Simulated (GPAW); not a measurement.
# Cost against accuracy in the optics of SrO, part 2 of 2

How far do the settings move the optical read-outs of SrO? The cell comes from an older database entry, whose edges can differ from later determinations, mostly by under a per cent.

GPAW 26.7.0; DFT, LDA, plane-wave PAW (GPAW data sets), scalar-relativistic, RPA, optical limit.

So far, electronic dielectric constant ε∞, mean over x, y and z (by symmetry where fewer were run): step 4 (dielectric function, RPA) 3.77.

The database entry behind the starting cell differs from later determinations by our own check (about 0.5 % short), so it need not match the best structure at ambient conditions.

### Step 7. Tetrahedron sum

Another way to do the sum over the zone.

This step: DFT, LDA, plane-wave PAW (GPAW data sets), scalar-relativistic, RPA, optical limit (GPAW 26.7.0).

Input file df.py:

```python
from gpaw.response.df import DielectricFunction

df = DielectricFunction('full.gpw', frequencies={'type': 'nonlinear', 'domega0': 0.03, 'omega2': 8},
                        ecut=30,
                        eta=0.2,
                        nbands=27,
                        integrationmode='tetrahedron integration',
                        txt='df.txt')
for direction in ['x']:
    df.get_dielectric_function(xc='RPA', direction=direction, filename=f'df_{direction}.csv')
```

Command:

```console
> OMP_NUM_THREADS=1 python df.py
```

Numbers of over 12 decimals in the logs are rounded to 6 here.

Log:

```text
Using integrator: TetrahedronIntegrator
NonLinearFrequencyDescriptor(from 0.000 to 69.002 eV, 504 points)
Nonperiodic BCs:  [False False False]
Using integrator: TetrahedronIntegrator
NonLinearFrequencyDescriptor(from 0.000 to 69.002 eV, 504 points)
Nonperiodic BCs:  [False False False]

Calculating chi0 body with:
    Ground state adapter containing:
    Number of spins: 1
    Number of kpoints: 4096
    Number of irreducible kpoints: 145
    Number of completely occupied states: 8
    Number of partially occupied states: 8

    Linear response parametrization:
[...]
Calculating chi0 optical extensions with:
    Ground state adapter containing:
    Number of spins: 1
    Number of kpoints: 4096
    Number of irreducible kpoints: 145
    Number of completely occupied states: 8
    Number of partially occupied states: 8

    Linear response parametrization:
    Number of frequency points: 504
    Planewave cutoff: 30.0
    Number of bands: 27
    Number of planewaves: 15
    Broadening (eta): 0.2
Integrating chi0 head and wings.

Symmetries of q_c:
    Direct symmetries (Uq -> q): 48
    Indirect symmetries (TUq -> q): 0
In total 48 allowed symmetries.

145 groups of equivalent kpoints. 96.4599609375% reduction.
```

It took 14 s on 1 thread of Arm Neoverse V1, shared host; peak memory 0.22 GiB.

Read-outs, printed or worked out from the files:

```
electronic dielectric constant ε∞, mean over x, y and z (by symmetry where fewer were run) : 3.759
main peak of Im epsilon, first axis                                                        : 9.381 eV
centre of weight of the strongest loss peak in the window                                  : 14.95 eV
```

The tetrahedron sum gives smoother curves; where it departs from the point sum, at least one of the two isn't converged on this mesh.

The Im ε has structure finer than the step of the table below, so its rows give means over 0.5 eV, whole bins alone (the curve runs from 0 to 25.0 eV). Peaks (eV: height): base run 7.61: 3.42, 9.35: 4.58, 13.34: 1.78; tetrahedron sum 7.50: 3.51, 9.35: 4.54, 13.25: 1.85.

The runs together. Im ε against photon energy; means over each step:

```
photon energy (eV)  base run  tetrahedron sum
               0.5    0.0111           0.0108
               1.0    0.0236           0.0229
               1.5    0.0393           0.0380
               2.0    0.0624           0.0598
               2.5     0.105           0.0984
               3.0     0.238            0.206
               3.5     0.759            0.669
               4.0      1.37             1.30
               4.5      1.79             1.79
               5.0      2.08             2.10
               5.5      2.35             2.35
               6.0      2.58             2.60
               6.5      2.77             2.81
               7.0      3.10             3.17
               7.5      3.40             3.50
               8.0      3.27             3.31
               8.5      2.81             2.75
               9.0      3.56             3.46
               9.5      4.29             4.32
              10.0      3.43             3.48
              10.5      2.99             2.99
              11.0      2.41             2.43
              11.5      1.87             1.89
              12.0      1.39             1.42
              12.5      1.03             1.04
              13.0      1.39             1.40
              13.5      1.67             1.58
              14.0      1.45             1.41
              14.5      1.18             1.25
              15.0     0.784            0.818
              15.5     0.527            0.545
              16.0     0.471            0.467
              16.5     0.591            0.605
              17.0     0.767            0.770
              17.5     0.846            0.832
              18.0     0.912            0.906
              18.5     0.946            0.950
              19.0     0.925            0.937
              19.5     0.854            0.852
              20.0     0.768            0.781
              20.5     0.750            0.745
              21.0     0.782            0.783
              21.5     0.831            0.836
              22.0     0.853            0.855
              22.5     0.865            0.865
              23.0     0.930            0.923
              23.5      1.25             1.25
              24.0      1.46             1.47
              24.5      1.67             1.66
```

ε∞ hardly moves (3.765 to 3.759), the main peak goes from 9.35 to 9.38 eV and the centre of weight of the strongest loss peak hardly moves (14.93 to 14.95 eV), at about the same cost with the bands' step included (this step alone took 14 s, against 12 s).

### Step 8. Coarser mesh, 8×8×8

A change of the response mesh tests the sum over the zone.

This step: DFT, LDA, plane-wave PAW (GPAW data sets), scalar-relativistic, bands at fixed density (GPAW 26.7.0).

Input file nscf.py:

```python
from ase.dft.bandgap import bandgap
from gpaw import GPAW, FermiDirac

calc = GPAW('gs.gpw').fixed_density(kpts={'size': (8, 8, 8), 'gamma': True}, nbands=33, convergence={'bands': 27},
                                    occupations=FermiDirac(0.001), txt='nscf.txt')
print('gap (eV)', bandgap(calc, output=None)[0])
print('direct gap (eV)', bandgap(calc, direct=True, output=None)[0])
print('top band over the Fermi level (eV)', min(calc.get_eigenvalues(kpt=k)[26] for k in range(len(calc.get_ibz_k_points()))) - calc.get_fermi_level())
calc.write('full.gpw', mode='all')
```

Command:

```console
> OMP_NUM_THREADS=1 python nscf.py
```

Log:

```text
Diagonalizing LCAO Hamiltonian
Converting LCAO to pw mode
convergence criteria:
- Maximum integral of absolute [eigenst]ate change: 4e-08 eV^2 / valence electron
maximum number of iterations: 150

SCF iterations
|iter     |      energy | eigst |  dens |
|iter:   1||             | +3.28 |       |
|iter:   2||             | +1.44 |       |
|iter:   3||             | -0.73 |       |
|iter:   4||             | -2.21 |       |
|iter:   5||             | -3.93 |       |
|iter:   6||             | -5.16 |       |
|iter:   7||             | -6.60 |       |
|iter:   8||             | -7.60c|       |
SCF steps: 8
  __  _  _
 | _ |_)|_||  |
 |__||  | ||/\| - 26.7.0

Versions:
  Python: 3.12.14
  ASE:    3.29.0
  Numpy:  2.5.5
  Scipy:  1.18.1
  Libxc:  7.0.0

Input parameters:
  mode=PW(ecut=400.0),
  convergence={'bands': 27},
  gpts=array([18, 18, 18]),
  kpts=MonkhorstPack(size=(8, 8, 8), gamma=True),
  maxiter=150,
  nbands=33,
  occupations=Occupations(name='fermi-dirac', width=0.001, fixmagmom=False),
  parallel={},
  xc=XC(name='LDA')

--- standard output ---
gap (eV) 3.171760
direct gap (eV) 3.285047
top band over the Fermi level (eV) 29.193806
```

Wall time 13 s (1 thread); peak memory 0.14 GiB.

Against step 3 (now k-mesh 8×8×8), the gap on the k-mesh stays at 3.17 eV.

### Step 9. Dielectric function on the coarser mesh, 8×8×8

The spectrum is a sum over the zone, so the mesh is the first thing to converge.

This step: DFT, LDA, plane-wave PAW (GPAW data sets), scalar-relativistic, RPA, optical limit (GPAW 26.7.0).

df.py, as its differences from that of step 7:

```diff
@@ -6,3 +6,2 @@
                         nbands=27,
-                        integrationmode='tetrahedron integration',
                         txt='df.txt')
```

Command:

```console
> OMP_NUM_THREADS=1 python df.py
```

Log:

```text
Using integrator: PointIntegrator
NonLinearFrequencyDescriptor(from 0.000 to 68.379 eV, 503 points)
Nonperiodic BCs:  [False False False]
Using integrator: PointIntegrator
NonLinearFrequencyDescriptor(from 0.000 to 68.379 eV, 503 points)
Nonperiodic BCs:  [False False False]

Calculating chi0 body with:
    Ground state adapter containing:
    Number of spins: 1
    Number of kpoints: 512
    Number of irreducible kpoints: 29
    Number of completely occupied states: 8
    Number of partially occupied states: 8

    Linear response parametrization:
    q_c: [0.0, 0.0, 0.0]
[...]
Calculating chi0 optical extensions with:
    Ground state adapter containing:
    Number of spins: 1
    Number of kpoints: 512
    Number of irreducible kpoints: 29
    Number of completely occupied states: 8
    Number of partially occupied states: 8

    Linear response parametrization:
    Number of frequency points: 503
    Planewave cutoff: 30.0
    Number of bands: 27
    Number of planewaves: 15
    Broadening (eta): 0.2
Integrating chi0 head and wings.

Symmetries of q_c:
    Direct symmetries (Uq -> q): 48
    Indirect symmetries (TUq -> q): 0
In total 48 allowed symmetries.

29 groups of equivalent kpoints. 94.3359375% reduction.

Integral kind: spectral function wings
```

It took 3.8 s on 1 thread; peak memory 0.19 GiB.

Numbers from this step:

* electronic dielectric constant ε∞, mean over x, y and z (by symmetry where fewer were run): 3.769
* centre of weight of the strongest loss peak in the window: 15.14 eV

The sum runs over mesh points 0.27 Å⁻¹ apart with no interpolation, so peaks are partly noise of the mesh and static values carry its error.

The Im ε has structure finer than the step of the table below, so its rows give means over 1 eV, whole bins alone (the curve runs from 0 to 25.0 eV). Peaks (eV: height): base run 7.6: 3.42, 9.3: 4.58, 13.3: 1.78; dielectric function on the coarser mesh, 8×8×8 4.6: 2.64, 5.9: 3.05, 7.1: 3.74, 9.3: 5.14, 13.3: 1.99, 24.7: 1.71.

The runs together. Table of Im ε by photon energy; means over each step:

```
photon energy (eV)  base run  dielectric function on the coarser mesh, 8×8×8
                 1    0.0240                                          0.0242
                 2    0.0646                                          0.0657
                 3     0.298                                           0.311
                 4      1.35                                            1.30
                 5      2.08                                            2.05
                 6      2.57                                            2.61
                 7      3.11                                            3.19
                 8      3.19                                            3.18
                 9      3.61                                            3.65
                10      3.52                                            3.40
                11      2.41                                            2.50
                12      1.40                                            1.32
                13      1.38                                            1.48
                14      1.45                                            1.37
                15     0.799                                           0.859
                16     0.489                                           0.463
                17     0.747                                           0.722
                18     0.912                                           0.972
                19     0.926                                           0.879
                20     0.777                                           0.757
                21     0.786                                           0.816
                22     0.853                                           0.851
                23     0.970                                           0.970
                24      1.47                                            1.44
```

ε∞ stays at 3.77 and the centre of weight of the strongest loss peak goes from 14.9 to 15.1 eV, in 23 % of the base run's time with the bands' step included (this step alone took 3.8 s, against 12 s).

### Step 10. Cost and result

Times include the step that made the bands; memory is that of the last step alone.

Times are for 1 thread of Arm Neoverse V1, shared host. Results by setting:

```
no.                                                               run  electronic dielectric constant ε∞, mean over x, y and z (by symmetry where fewer were run)  time  memory (GiB)
  1                                          dielectric function, RPA                                                                                       3.765  76 s           0.2
  2                                                       fewer bands                                                                                       3.573  71 s           0.2
  3                          bootstrap kernel with scissors of 1.5 eV                                                                                       4.058  76 s           0.2
  4                                                   tetrahedron sum                                                                                       3.759  78 s          0.22
  5  dielectric function on the coarser mesh, 8×8×8 (k not converged)                                                                                       3.769  17 s          0.19
```

### Step 11. What came out

```
electronic dielectric constant ε∞, mean over x, y and z (by symmetry where fewer were run) (RPA) : 3.77
main peak of Im epsilon, first axis                                                              : 9.35 eV
centre of weight of the strongest loss peak in the window, first axis                            : 14.9 eV
```

**Reading.** ε∞ moves most in “bootstrap kernel with scissors of 1.5 eV” (+8 %) and “fewer bands” (-5 %). It changes by under 1 % in “tetrahedron sum” and “dielectric function on the coarser mesh, 8×8×8”. On the mesh the gap is 3.17 eV and the least direct gap 3.29 eV, so on this mesh the band edges lie at different points. Across the runs of step 10 the electronic dielectric constant ε∞, mean over x, y and z (by symmetry where fewer were run) runs from 3.57 (fewer bands) to 4.06 (bootstrap kernel with scissors of 1.5 eV), while the wall time spans a factor of 4.5. In the base spectrum excitons and phonon-assisted transitions are missing; LDA gaps are as a rule too small, which pulls the onset down and ε∞ up. Long-range and bootstrap kernels model the attraction of electron and hole only roughly. The sum runs over mesh points, so small or evenly spaced maxima can still be ripples of the mesh. In this version of GPAW the matrix elements of the optical limit are incomplete, which can lower ε − 1 by up to a tenth where first-row anions or d states rule, and shift it by more in d metals.

[Machine, clock and banner lines and Python warnings are left out of the logs.]

[Logs are printed without paths, hosts, clocks, repeated set-up lines and the standing remarks that a program may print on its own settings, such as how far it seeks lower states.]

[Hosts, paths, dates, database ids (printed as entryN), source tags and the programs' standing remarks are cut or masked in the printed files.]
